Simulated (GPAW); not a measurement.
Consider CaP2Pd2 (I4/mmm).

```xyz
5
Lattice="-2.0777 2.0777 4.8353 2.0777 -2.0777 4.8353 2.0777 2.0777 -4.8353" Properties=species:S:1:pos:R:3 pbc="T T T"
Pd    2.0777    0.0000    2.4177
Pd    0.0000    2.0777    2.4177
Ca    0.0000    0.0000    0.0000
P     0.0000    0.0000    3.7532
P     0.0000    0.0000    5.9175
```

Absorber: atom 4, with 1 P at 2.16 Å and 4 Pd at 2.47 Å (5-fold, site symmetry 4mm). Method: GPAW, LDA, excited-electron core hole (neutral cell), 25-atom cell with 8.2 Å between holes, 5×5×5 k points, dipole transitions, Gaussian full width 0.9 eV up to 4 eV, rising linearly to 3.5 eV at 25 eV.

Where do the maxima of the P K edge fall?

Main maxima up to 24 eV above the zero (height): 1.8 eV (1.41), 3.9 eV (2.30), 6.7 eV (1.39) and 16.3 eV (0.94). A K edge sees empty p states on the absorber. The total-energy difference is 2147.42 eV. One term is added: -15.84 eV, since the hole is spin-paired here and a spin-polarised one costs that much less in the free atom (computed apart). The photon energy is then 2131.58 eV. The functional leaves an error in such absolute values: in the free atom LDA prices this hole 8.5 eV below PBE (computed apart), and PBE is itself good to a few eV.

The P K spectrum (energy from the lowest empty level; intensity scaled to a mean of 1 over the first 20 eV; polarised curves are means over the symmetry-equivalent atoms):

| E (eV) | isotropic | ε ⊥ c | ε ∥ c |
| --- | --- | --- | --- |
| -2.0 | 0.00 | 0.00 | 0.00 |
| -1.0 | 0.00 | 0.00 | 0.00 |
| 0.0 | 0.45 | 0.54 | 0.28 |
| 1.0 | 1.07 | 0.99 | 1.23 |
| 2.0 | 1.37 | 0.76 | 2.58 |
| 3.0 | 1.31 | 0.91 | 2.11 |
| 4.0 | 2.29 | 2.17 | 2.54 |
| 5.0 | 1.43 | 1.54 | 1.21 |
| 6.0 | 1.25 | 1.27 | 1.19 |
| 7.0 | 1.35 | 1.46 | 1.12 |
| 8.0 | 0.98 | 1.11 | 0.72 |
| 9.0 | 0.59 | 0.69 | 0.38 |
| 10.0 | 0.53 | 0.60 | 0.39 |
| 11.0 | 0.65 | 0.71 | 0.55 |
| 12.0 | 0.70 | 0.64 | 0.82 |
| 13.0 | 0.73 | 0.60 | 1.00 |
| 14.0 | 0.77 | 0.64 | 1.02 |
| 15.0 | 0.86 | 0.74 | 1.10 |
| 16.0 | 0.93 | 0.85 | 1.11 |
| 17.0 | 0.91 | 0.86 | 1.03 |
| 18.0 | 0.83 | 0.76 | 0.96 |
| 19.0 | 0.76 | 0.69 | 0.89 |
| 20.0 | 0.73 | 0.67 | 0.84 |
| 21.0 | 0.73 | 0.69 | 0.80 |
| 22.0 | 0.75 | 0.76 | 0.71 |
| 23.0 | 0.75 | 0.82 | 0.59 |
| 24.0 | 0.73 | 0.84 | 0.50 |
| 25.0 | 0.70 | 0.80 | 0.49 |
| 26.0 | 0.68 | 0.75 | 0.55 |
| 27.0 | 0.72 | 0.74 | 0.68 |
| 28.0 | 0.81 | 0.78 | 0.86 |
| 29.0 | 0.89 | 0.83 | 0.99 |
| 30.0 | 0.90 | 0.85 | 1.01 |
| 31.0 | 0.87 | 0.85 | 0.92 |
| 32.0 | 0.84 | 0.84 | 0.82 |

Lifetime broadening is put in by hand, and intensities beyond about 20 eV depend on it and on the partial waves; weight that the partial waves miss at high energy is lost. The structure is a computed Materials Project entry and may be a hypothetical form.

Measured cost of the runs behind these results (GPAW, LDA, CaP2Pd2, cutoff 430 eV), all on 4 MPI ranks of Arm Neoverse V2, shared host:

| run | atoms | k-mesh | spectrum's k-mesh | empty bands | core hole | wall time |
| --- | --- | --- | --- | --- | --- | --- |
| SCF | 5 | 8×8×8 | – | – | – | 28 s |
| core-level spectrum | 25 | 4×4×4 | 5×5×5 | 300 | XCH | 21 min |

[Banner, clock and machine lines of the logs are left out without a mark of their own.]

[Logs are printed without paths, hosts, clocks, repeated set-up lines and the standing remarks that a program may print on its own settings, such as how far it seeks lower states.]

[Hosts, paths, dates, database ids (printed as entryN), source tags and the programs' standing remarks are cut or masked in the printed files.]

[Lists of maxima count a maximum above −3 eV only where it reaches 4 % of the highest in the window and stands out from its surroundings by 2 % of it (1.5 % where it reaches 55 %); shoulders and weaker maxima are passed over, and of the rest the first, up to two pre-edge ones and the few strongest are named.]
